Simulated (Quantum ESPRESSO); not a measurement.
# GaP (F-43m): functionals and potentials for phonons, part 2 of 6

Aim: how far do the phonons of GaP (F-43m) hang on the functional and the potentials?

Quantum ESPRESSO 7.5; DFT LDA, scalar-relativistic, plane waves, PseudoDojo norm-conserving pseudopotentials.

So far, gap on the k-mesh (eV): step 2 (a probe with smearing) 1.50; step 3 (relaxing the cell and atoms) 1.41; step 4 (ground state) 1.39.

**5. Zone-centre response**

At q = 0 one unit cell holds all displacements; symmetry groups them into irreducible representations that are solved one by one. The response to a field gives ε∞ and the Born charges, which polar modes need.

File ph.in:

```
phonons
&INPUTPH
  prefix = 'x'
  outdir = './tmp'
  fildyn = 'g.dyn'
  tr2_ph = 1.0d-18
  epsil  = .true.
/
0.000000000000 0.000000000000 0.000000000000
```

Launch:

```
OMP_NUM_THREADS=1 mpirun -n 4 ph.x -nk 4 -in ph.in > ph.out
```

Output:

```text
[banners, grids, parts of the stress and lines that vanish by symmetry left out]
[banner, memory and clock lines left out]
Program PHONON v.7.5

     ./tmp/x.save/

     IMPORTANT: XC functional enforced from input :
     Exchange-correlation= PW
                           (   1   4   0   0   0   0   0)
     Any further DFT definition will be discarded
     Please, verify this is what you really want

     G-vector sticks info

     Reading collected, re-writing distributed wavefunctions in ./tmp/

     Number and degeneracy of irreps per q-point
       N         xq(1)         xq(2)         xq(3)   N irreps
       1   0.000000000   0.000000000   0.000000000       2
        3   3

     Calculation of q =    0.0000000   0.0000000   0.0000000

     phonons

     bravais-lattice index     =            2
     lattice parameter (alat)  =      10.1809  a.u.
     unit-cell volume          =     263.8140 (a.u.)^3
     number of atoms/cell      =            2
     number of atomic types    =            2
     kinetic-energy cut-off    =      80.0000  Ry
     charge density cut-off    =     320.0000  Ry
     convergence threshold     =      1.0E-18
     beta                      =       0.7000
     number of iterations used =            4
     Exchange-correlation= PW
                           (   1   4   0   0   0   0   0)

     celldm(1)=   10.18089  celldm(2)=    0.00000  celldm(3)=    0.00000
     celldm(4)=    0.00000  celldm(5)=    0.00000  celldm(6)=    0.00000

     crystal axes: (cart. coord. in units of alat)
               a(1) = ( -0.5000  0.0000  0.5000 )
               a(2) = (  0.0000  0.5000  0.5000 )
               a(3) = ( -0.5000  0.5000  0.0000 )

     reciprocal axes: (cart. coord. in units 2 pi/alat)
               b(1) = ( -1.0000 -1.0000  1.0000 )
               b(2) = (  1.0000  1.0000  1.0000 )
               b(3) = ( -1.0000  1.0000 -1.0000 )

     Atoms inside the unit cell:

     Cartesian axes

     site n.  atom      mass           positions (alat units)
        1  Ga     69.7230   tau(    1) = (    0.00000    0.00000    0.00000  )
        2  P      30.9738   tau(    2) = (   -0.25000    0.25000    0.25000  )

     Computing dynamical matrix for
                    q = (   0.0000000   0.0000000   0.0000000 )

     25 Sym.Ops. (with q -> -q+G )

     G cutoff =  840.1603  (  25605 G-vectors)     FFT grid: ( 45, 45, 45)
     number of k points=    72
                       cart. coord. in units 2pi/alat
        k(    1) = (   0.0000000   0.0000000   0.0000000), wk =   0.0011574
        k(    2) = (  -0.0833333   0.0833333  -0.0833333), wk =   0.0092593
        k(    3) = (  -0.1666667   0.1666667  -0.1666667), wk =   0.0092593
        [... further k-points left out ...]

     PseudoPot. # 1 for Ga read from file:
     ./pseudo/Ga.upf
     Pseudo is Norm-conserving + core correction, Zval = 13.0
     Using radial grid of 1858 points,  6 beta functions with:
                l(1) =   0
                l(2) =   0
                l(3) =   1
                l(4) =   1
                l(5) =   2
                l(6) =   2

     PseudoPot. # 2 for P  read from file:
     ./pseudo/P.upf
     Pseudo is Norm-conserving + core correction, Zval =  5.0
     Using radial grid of 1298 points,  6 beta functions with:
                l(1) =   0
                l(2) =   0
                l(3) =   1
                l(4) =   1
                l(5) =   2
                l(6) =   2

     Mode symmetry, T_d (-43m)  point group:

     Electric field:
     Dielectric constant
     Born effective charges as d Force / d E

     Atomic displacements:
     There are    2 irreducible representations

     Representation     1      3 modes -  To be done

     Representation     2      3 modes -  To be done

     Alpha used in Ewald sum =   2.8000

     Electric Fields Calculation

      iter #   1   av.it.:   8.5
      thresh= 1.000E-02 alpha_mix =  0.700 |ddv_scf|^2 =  8.274E-08

      iter #   2   av.it.:  16.7
      thresh= 2.876E-05 alpha_mix =  0.700 |ddv_scf|^2 =  6.124E-09

      iter #   3   av.it.:  16.6
      thresh= 7.825E-06 alpha_mix =  0.700 |ddv_scf|^2 =  4.972E-11

      iter #   4   av.it.:  17.6
      thresh= 7.051E-07 alpha_mix =  0.700 |ddv_scf|^2 =  5.164E-12

      iter #   5   av.it.:  17.2
      thresh= 2.272E-07 alpha_mix =  0.700 |ddv_scf|^2 =  1.505E-13

      iter #   6   av.it.:  15.8
      thresh= 3.880E-08 alpha_mix =  0.700 |ddv_scf|^2 =  2.689E-15

      iter #   7   av.it.:  16.9
      thresh= 5.185E-09 alpha_mix =  0.700 |ddv_scf|^2 =  7.367E-17

      iter #   8   av.it.:  17.5
      thresh= 8.583E-10 alpha_mix =  0.700 |ddv_scf|^2 =  8.564E-20

     End of electric fields calculation

          Dielectric constant in cartesian axis

          (      10.790920989      -0.000000000       0.000000000 )
          (      -0.000000000      10.790920989       0.000000000 )
          (      -0.000000000      -0.000000000      10.790920989 )

          Effective charges (d Force / dE) in cartesian axis without acoustic sum rule applied (asr)

           atom    1  Ga    Mean Z*:        2.04584
      Ex  (        2.04584       -0.00000       -0.00000 )
      Ey  (       -0.00000        2.04584        0.00000 )
      Ez  (        0.00000        0.00000        2.04584 )
           atom    2  P     Mean Z*:       -2.05645
      Ex  (       -2.05645       -0.00000       -0.00000 )
      Ey  (       -0.00000       -2.05645        0.00000 )
      Ez  (        0.00000        0.00000       -2.05645 )

          Effective charges Sum: Mean:       -0.01061
             -0.01061       -0.00000        0.00000
             -0.00000       -0.01061        0.00000
             -0.00000        0.00000       -0.01061

          Effective charges (d Force / dE) in cartesian axis with asr applied:
           atom    1  Ga    Mean Z*:        2.05115
      E*x (        2.05115        0.00000       -0.00000 )
      E*y (        0.00000        2.05115       -0.00000 )
      E*z (        0.00000        0.00000        2.05115 )
           atom    2  P     Mean Z*:       -2.05115
      E*x (       -2.05115       -0.00000        0.00000 )
      E*y (       -0.00000       -2.05115        0.00000 )
      E*z (       -0.00000       -0.00000       -2.05115 )

     Representation #   1 modes #   1   2   3

     Self-consistent Calculation

      iter #   1   av.it.:   7.9
      thresh= 1.000E-02 alpha_mix =  0.700 |ddv_scf|^2 =  4.595E-08

      iter #   2   av.it.:  16.9
      thresh= 2.144E-05 alpha_mix =  0.700 |ddv_scf|^2 =  3.736E-09

      iter #   3   av.it.:  16.9
      thresh= 6.113E-06 alpha_mix =  0.700 |ddv_scf|^2 =  6.073E-11

      iter #   4   av.it.:  17.4
      thresh= 7.793E-07 alpha_mix =  0.700 |ddv_scf|^2 =  6.774E-12

      iter #   5   av.it.:  17.3
      thresh= 2.603E-07 alpha_mix =  0.700 |ddv_scf|^2 =  2.447E-14

      iter #   6   av.it.:  17.0
      thresh= 1.564E-08 alpha_mix =  0.700 |ddv_scf|^2 =  1.754E-16

[...]
End of self-consistent calculation

     Convergence has been achieved

     Representation #   2 modes #   4   5   6

     Self-consistent Calculation

[...]
iter #   3   av.it.:  17.7
      thresh= 8.684E-05 alpha_mix =  0.700 |ddv_scf|^2 =  6.713E-10

      iter #   4   av.it.:  17.7
      thresh= 2.591E-06 alpha_mix =  0.700 |ddv_scf|^2 =  1.535E-11

      iter #   5   av.it.:  17.3
      thresh= 3.918E-07 alpha_mix =  0.700 |ddv_scf|^2 =  2.269E-13

      iter #   6   av.it.:  17.2
      thresh= 4.764E-08 alpha_mix =  0.700 |ddv_scf|^2 =  5.038E-15

      iter #   7   av.it.:  16.7
      thresh= 7.098E-09 alpha_mix =  0.700 |ddv_scf|^2 =  1.639E-16

      iter #   8   av.it.:  17.5
      thresh= 1.280E-09 alpha_mix =  0.700 |ddv_scf|^2 =  2.723E-18

      iter #   9   av.it.:  17.0
      thresh= 1.650E-10 alpha_mix =  0.700 |ddv_scf|^2 =  5.272E-20

     End of self-consistent calculation

     Convergence has been achieved

     Number of q in the star =    1
     List of q in the star:
          1   0.000000000   0.000000000   0.000000000

          Dielectric constant in cartesian axis

          (      10.790920989      -0.000000000       0.000000000 )
          (      -0.000000000      10.790920989       0.000000000 )
          (      -0.000000000      -0.000000000      10.790920989 )

          Effective charges (d Force / dE) in cartesian axis without acoustic sum rule applied (asr)

           atom    1  Ga    Mean Z*:        2.04584
      Ex  (        2.04584       -0.00000       -0.00000 )
      Ey  (       -0.00000        2.04584        0.00000 )
      Ez  (        0.00000        0.00000        2.04584 )
           atom    2  P     Mean Z*:       -2.05645
      Ex  (       -2.05645       -0.00000       -0.00000 )
      Ey  (       -0.00000       -2.05645        0.00000 )
      Ez  (        0.00000        0.00000       -2.05645 )

          Effective charges Sum: Mean:       -0.01061
             -0.01061       -0.00000        0.00000
             -0.00000       -0.01061        0.00000
             -0.00000        0.00000       -0.01061

          Effective charges (d Force / dE) in cartesian axis with asr applied:
           atom    1  Ga    Mean Z*:        2.05115
      E*x (        2.05115        0.00000       -0.00000 )
      E*y (        0.00000        2.05115       -0.00000 )
      E*z (        0.00000        0.00000        2.05115 )
           atom    2  P     Mean Z*:       -2.05115
      E*x (       -2.05115       -0.00000        0.00000 )
      E*y (       -0.00000       -2.05115        0.00000 )
      E*z (       -0.00000       -0.00000       -2.05115 )

     Diagonalizing the dynamical matrix

     q = (    0.000000000   0.000000000   0.000000000 )

 **************************************************************************
     freq (    1) =      -0.086035 [THz] =      -2.869807 [cm-1]
     freq (    2) =      -0.086035 [THz] =      -2.869807 [cm-1]
     freq (    3) =      -0.086035 [THz] =      -2.869807 [cm-1]
     freq (    4) =      10.946102 [THz] =     365.122647 [cm-1]
     freq (    5) =      10.946102 [THz] =     365.122647 [cm-1]
     freq (    6) =      10.946102 [THz] =     365.122647 [cm-1]
 **************************************************************************

     Mode symmetry, T_d (-43m)  point group:

     freq (   1-   3) =         -2.9  [cm-1]   --> T_2  G_15 P_4   I+R
     freq (   4-   6) =        365.1  [cm-1]   --> T_2  G_15 P_4   I+R
```

Elapsed: 7.6 min, on 4 MPI ranks of Arm Neoverse V1, shared host.

Read from the output:

* miss of the charge sum rule: 0.01061 e
* largest acoustic frequency at the zone centre before the sum rule: -2.87 cm⁻¹
* highest optical zone-centre mode (no LO-TO term): 365.1 cm⁻¹
* lowest optical zone-centre mode: 365.1 cm⁻¹
* mean high-frequency dielectric constant: 10.79
* largest Born charge in size (third of the trace): 2.056 e

Born charge (rows field, columns displacement), before the sum rule (e), principal values of the symmetric part by kind of site:

```tsv
atom	atoms with these values	low	middle	high	mean
Ga1	1	2.05	2.05	2.05	2.05
P2	1	-2.06	-2.06	-2.06	-2.06
```

In full for Ga1:

```
2.05 0.00 0.00
0.00 2.05 0.00
0.00 0.00 2.05
```

High-frequency dielectric tensor:

```
10.79  0.00  0.00
 0.00 10.79  0.00
 0.00  0.00 10.79
```

The acoustic modes at Γ come out as far as 2.9 cm⁻¹ from zero, where they should vanish, a small numerical error; the Born charges miss their sum rule by 0.011 e, which is good.

**6. Modes with the sum rule**

A rigid shift of the crystal must cost nothing, but grids and finite bases break this; the acoustic sum rule is imposed before the matrix is diagonalised again. With Born charges the intensities follow, and the static dielectric tensor.

File dynmat.in:

```
&INPUT
  fildyn = 'g.dyn'
  asr    = 'simple'
  fileig = 'dynmat.eig'
  lperm  = .true.
/
```

Launch:

```
dynmat.x -in dynmat.in > dynmat.out
```

Output:

```text
[banner, memory and clock lines left out]
Program DYNMAT v.7.5

     Reading Dynamical Matrix from file g.dyn
     ...Force constants read
     ...epsilon and Z* read
     A direction for q was not specified:TO-LO splitting will be absent

     Polarizability (A^3 units)
     multiply by 0.234541 for Clausius-Mossotti correction
        30.458951   -0.000000   -0.000000
        -0.000000   30.458951   -0.000000
         0.000000    0.000000   30.458951

     IR activities are in (D/A)^2/amu units

# mode   [cm-1]    [THz]      IR
    1     -0.00   -0.0000    0.0000
    2      0.00    0.0000    0.0000
    3      0.00    0.0000    0.0000
    4    365.13   10.9462    4.5259
    5    365.13   10.9462    4.5259
    6    365.13   10.9462    4.5259

Electronic dielectric permittivity tensor (relative, adimensional)
        10.790921   -0.000000   -0.000000
        -0.000000   10.790921   -0.000000
         0.000000    0.000000   10.790921

 ... with zone-center polar mode contributions
        12.643053   -0.000000    0.000000
        -0.000000   12.643053    0.000000
         0.000000    0.000000   12.643053
```

It took 0.46 s on 1 thread.

Numbers from this step:

```
mean static dielectric constant : 12.64
```

Unit eigenvectors of the mass-weighted matrix after the sum rule; no LO-TO term. Modes at Γ, with each element's share of the kinetic energy:

```tsv
mode	frequency (cm⁻¹)	symmetry	Ga %	P %
1	0.0	acoustic	69	31
2	0.0	acoustic	69	31
3	0.0	acoustic	69	31
4	365.1	T2	31	69
5	365.1	T2	31	69
6	365.1	T2	31	69
```

Displacements in mode 6 (365.1 cm⁻¹), the largest set to 1:
```
Ga1  0.01 -0.12 -0.44
P2  -0.02  0.26  1.00
```

Degenerate modes summed, no LO-TO term. Lines of the infrared spectrum (strongest = 100):

```tsv
position (cm⁻¹)	lines merged	label	IR intensity, relative
365	3	T2	100
```

Static dielectric tensor (ions relaxed, fixed cell):

```
12.64  0.00  0.00
 0.00 12.64  0.00
 0.00  0.00 12.64
```

The rule moves no optical mode by more than 0.1 cm⁻¹.

**7. Modes along a direction of q (1 0 0)**

A longitudinal polar mode sets up a macroscopic field that stiffens it; the term hangs on the direction from which q goes to zero.

File dynmat.in:

```
&INPUT
  fildyn = 'g.dyn'
  asr    = 'simple'
  fileig = 'dynmat.eig'
  q(1)   = 1.0
  q(2)   = 0.0
  q(3)   = 0.0
/
```

Launch:

```
dynmat.x -in dynmat.in > dynmat.out
```

Output:

```text
[banner, memory and clock lines left out]
Program DYNMAT v.7.5

     Reading Dynamical Matrix from file g.dyn
     ...Force constants read
     ...epsilon and Z* read

     Polarizability (A^3 units)
     multiply by 0.234541 for Clausius-Mossotti correction
        30.458951   -0.000000   -0.000000
        -0.000000   30.458951   -0.000000
         0.000000    0.000000   30.458951

     IR activities are in (D/A)^2/amu units

# mode   [cm-1]    [THz]      IR
    1     -0.00   -0.0000    0.0000
    2      0.00    0.0000    0.0000
    3      0.00    0.0000    0.0000
    4    365.13   10.9462    4.5259
    5    365.13   10.9462    4.5259
    6    395.22   11.8484    4.5259
```

Wall time 0.45 s (1 thread).

Numbers from this step:

* highest mode moved by the LO-TO term: 395.2 cm⁻¹

Zone-centre frequencies as printed; negative means imaginary. Modes:

```tsv
mode	frequency (cm⁻¹)
1	0
2	0
3	0
4	365.1
5	365.1
6	395.2
```

The field moves one mode, from 365 to 395 cm⁻¹; the others stay.

**8. Relaxation, PBE, PseudoDojo NC**

Each level has its own equilibrium cell, and frequencies belong to that cell.

The potential files change with the level, under the same file names as before.

This step: DFT PBE, scalar-relativistic, plane waves, PseudoDojo norm-conserving pseudopotentials (Quantum ESPRESSO 7.5).

File relax.in:

```
&CONTROL
  calculation   = 'vc-relax'
  prefix        = 'x'
  outdir        = './tmp'
  pseudo_dir    = './pseudo'
  tprnfor       = .true.
  tstress       = .true.
  forc_conv_thr = 2.0d-05
  etot_conv_thr = 1.0d-07
  nstep         = 40
/
&SYSTEM
  ibrav       = 2
  celldm(1)   = 10.18089484
  nat         = 2
  ntyp        = 2
  ecutwfc     = 96
  occupations = 'fixed'
  nbnd        = 11
/
&ELECTRONS
  conv_thr         = 1.0d-11
  mixing_beta      = 0.7
  electron_maxstep = 100
/
&IONS
/
&CELL
  press_conv_thr = 0.2
/
ATOMIC_SPECIES
 Ga     69.7230  Ga.upf
 P      30.9738  P.upf
ATOMIC_POSITIONS crystal
 Ga     0.000000000   0.000000000   0.000000000
 P      0.250000000   0.250000000   0.250000000
K_POINTS automatic
 10 10 10 0 0 0
```

Launch:

```
OMP_NUM_THREADS=1 mpirun -n 4 pw.x -nk 4 -in relax.in > relax.out
```

Output:

```text
[banners, grids, parts of the stress and lines that vanish by symmetry left out]
[banner, memory and clock lines left out]
Program PWSCF v.7.5

[...]
kinetic-energy cutoff     =      96.0000  Ry
     charge density cutoff     =     384.0000  Ry
     scf convergence threshold =      1.0E-11
[...]
energy convergence thresh.=      1.0E-07
     force convergence thresh. =      2.0E-05
     press convergence thresh. =      2.0E-01
     Exchange-correlation= PBE
                           (   1   4   3   4   0   0   0)
[...]
24 Sym. Ops. (no inversion) found
[...]
number of k points=    47
[...]
End of self-consistent calculation
[...]
highest occupied, lowest unoccupied level (ev):     8.0791    9.6265
!    total energy              =    -166.85479790 Ry
[...]
convergence has been achieved in  11 iterations
[...]
kinetic-energy cutoff     =      96.0000  Ry
     charge density cutoff     =     384.0000  Ry
     scf convergence threshold =      1.0E-13
[...]
press convergence thresh. =      2.0E-01
     Exchange-correlation= PBE
                           (   1   4   3   4   0   0   0)
[...]
24 Sym. Ops. (no inversion) found
[...]
number of k points=    47
[...]
c_bands:  1 eigenvalues not converged
[...]
End of self-consistent calculation
[...]
highest occupied, lowest unoccupied level (ev):     7.2022    8.7609
!    total energy              =    -166.85824624 Ry
[...]
convergence has been achieved in  12 iterations
[...]
atom    1 type  1   force =    -0.00000000    0.00000000   -0.00000000
     atom    2 type  2   force =    -0.00000000   -0.00000000    0.00000000
     Total force =     0.000000     Total SCF correction =     0.000000
[...]
total   stress  (Ry/bohr**3)                   (kbar)     P=        0.01
[...]
XML data file, charge density, pseudopotentials, collected wavefunctions
```

Elapsed: 65 s, on 4 MPI ranks; 4.3 min of CPU time.

Relaxation path:

```tsv
step	energy less that of the first step (eV)	largest force (eV/Å)	pressure (GPa)	volume (Å³)
1	0.0000	0.0000	5.93	39.09
2	-0.0331	0.0000	3.04	40.29
3	-0.0467	0.0000	0.30	41.62
4	-0.0468	0.0000	0.02	41.77
5	-0.0468	0.0000	0.00	41.78
6	-0.0469	0.0000	0.00	41.78
```

```tsv
conventional cell, symmetrised	before	after	change
a (Å)	5.387	5.508	+2.2 %
b (Å)	5.387	5.508	+2.2 %
c (Å)	5.387	5.508	+2.2 %
volume (Å³/atom)	19.55	20.89	+6.9 %
```

The relaxed structure:

```
CELL_PARAMETERS angstrom
-2.75418 0.00000 2.75418
0.00000 2.75418 2.75418
-2.75418 2.75418 0.00000
ATOMIC_POSITIONS crystal
Ga 0.00000 0.00000 0.00000
P 0.25000 0.25000 0.25000
```

This step gave:

```
volume per atom   : 20.89 Å³
pressure          : 0.001 GPa
gap on the k-mesh : 1.559 eV
```

The volume changes by +6.9 % from the cell with which this run began.

**9. Ground state, PBE, PseudoDojo NC**

File scf.in:

```
&CONTROL
  calculation = 'scf'
  prefix      = 'x'
  outdir      = './tmp'
  pseudo_dir  = './pseudo'
  tprnfor     = .true.
  tstress     = .true.
/
&SYSTEM
  ibrav       = 2
  celldm(1)   = 10.409299
  nat         = 2
  ntyp        = 2
  ecutwfc     = 80.0
  occupations = 'fixed'
  nbnd        = 11
/
&ELECTRONS
  conv_thr         = 1.0d-12
  mixing_beta      = 0.7
  electron_maxstep = 100
/
ATOMIC_SPECIES
 Ga     69.7230  Ga.upf
 P      30.9738  P.upf
ATOMIC_POSITIONS crystal
 Ga     0.000000000   0.000000000   0.000000000
 P      0.250000000   0.250000000   0.250000000
K_POINTS automatic
 12 12 12 0 0 0
```

Launch:

```
OMP_NUM_THREADS=1 mpirun -n 4 pw.x -nk 4 -in scf.in > scf.out
```

Output:

```text
[banners, grids, parts of the stress and lines that vanish by symmetry left out]
[banner, memory and clock lines left out]
Program PWSCF v.7.5

[...]
kinetic-energy cutoff     =      80.0000  Ry
     charge density cutoff     =     320.0000  Ry
     scf convergence threshold =      1.0E-12
[...]
Exchange-correlation= PBE
                           (   1   4   3   4   0   0   0)
[...]
24 Sym. Ops. (no inversion) found
[...]
number of k points=    72
[...]
c_bands:  1 eigenvalues not converged
[...]
End of self-consistent calculation
[...]
highest occupied, lowest unoccupied level (ev):     7.2019    8.7608
!    total energy              =    -166.85823438 Ry
[...]
convergence has been achieved in  11 iterations
[...]
atom    1 type  1   force =    -0.00000000    0.00000000    0.00000000
     atom    2 type  2   force =     0.00000000    0.00000000    0.00000000
     Total force =     0.000000     Total SCF correction =     0.000000
[...]
total   stress  (Ry/bohr**3)                   (kbar)     P=       -0.21
[...]
XML data file, charge density, pseudopotentials, collected wavefunctions
```

The job ended after 18 s (4 MPI ranks; 73 s of CPU time).

Read from the output:

| Quantity | Value |
| --- | --- |
| pressure | -0.021 GPa |

(Continued in part 3 of 6.)

[Host names and launcher messages were left out of these logs when they were recorded.]

[Logs are printed without paths, hosts, clocks, repeated set-up lines and the standing remarks that a program may print on its own settings, such as how far it seeks lower states.]

[Hosts, paths, dates, database ids (printed as entryN), source tags and the programs' standing remarks are cut or masked in the printed files.]
